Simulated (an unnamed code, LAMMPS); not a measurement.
## Glassy 57SiO2-27Al2O3-16BaO (mol %) (149 atoms): a reference run and its variants

Density of this cell: 3.04 g/cm³. The cell holds 149 atoms: 25 Si, 24 Al, 7 Ba and 93 O. Cell: a = 12.759 Å, b = 12.759 Å, c = 12.759 Å, α = 90.0°, β = 90.0°, γ = 90.0°. 149 atoms (25 Si, 24 Al, 7 Ba, 93 O) placed at random at 3.04 g/cm³, melted at 4000 K for 10 ps at fixed volume with the Morse and Coulomb pair potential with partial charges (Pedone, Malavasi, Menziani, Cormack and Segre, J. Phys. Chem. B 110, 11780 (2006)). Quenched from 4000 K to 300 K at 25 K/ps and fixed volume, held 5 ps.

Geometry: as built.

Reference run: Kohn-Sham DFT, PBE, PAW (set soft_2), plane waves (unnamed code), cutoff 420 eV, Γ point, gaussian smearing of 0.025 eV.

```
r.m.s. force component                           : 1.205 eV/Å
pressure                                         : 3.881 GPa
gap (highest filled to lowest empty level) : 3.024 eV
SCF cycles                                       : 10
time                                             : 64 s on 4 threads of Arm Neoverse V1, shared host
```

**Question.** The same geometry is run again with each of these changes. How far do the results move, and how long does each run take?
- functional r2SCAN (500 eV)
- functional LDA
- functional PBEsol
- accuracy = "medium"

Each row is set against the plane-wave reference (Kohn-Sham DFT, PBE, PAW (set soft_2), plane waves; r.m.s. force component 1.20 eV/Å). Energies are set beside the reference only for runs with its functional, potentials and electron count. Times are for 4 threads of Arm Neoverse V1, shared host. The reference's time includes grids, which some other runs skip.

| run | Δ force, r.m.s. (meV/Å) | share of r.m.s. force (%) | Δ energy (meV/atom) | Δ pressure (GPa) | Δ gap (eV) | cycles | time | host memory (GiB) |
| --- | --- | --- | --- | --- | --- | --- | --- | --- |
| reference | - | - | - | - | - | 10 | 64 s | 3.2 |
| functional r2SCAN (500 eV) | 125 | 10.4 | - | -4.31 | 0.543 | 10 | 2.2 min | 6.1 |
| functional LDA | 148 | 12.3 | - | -6.91 | -0.155 | 10 | 61 s | 3.0 |
| functional PBEsol | 48.4 | 4.02 | - | -2.87 | -0.0558 | 10 | 63 s | 3.2 |
| accuracy = "medium" | 0 | 0 | 0 | 0 | 0 | 10 | 62 s | 3.2 |

Accuracy = "medium" had no effect here: forces stay within 0.002 meV/Å and the energy within 0.002 meV/atom. Among the changes of functional, dispersion, potentials or spin set against this reference, functional LDA moves the forces most, by 148 meV/Å r.m.s. (12 %). 

[Logs are printed without paths, hosts, clocks, repeated set-up lines and the standing remarks that a program may print on its own settings, such as how far it seeks lower states.]

[Hosts, paths, dates, database ids (printed as entryN), source tags and the programs' standing remarks are cut or masked in the printed files.]
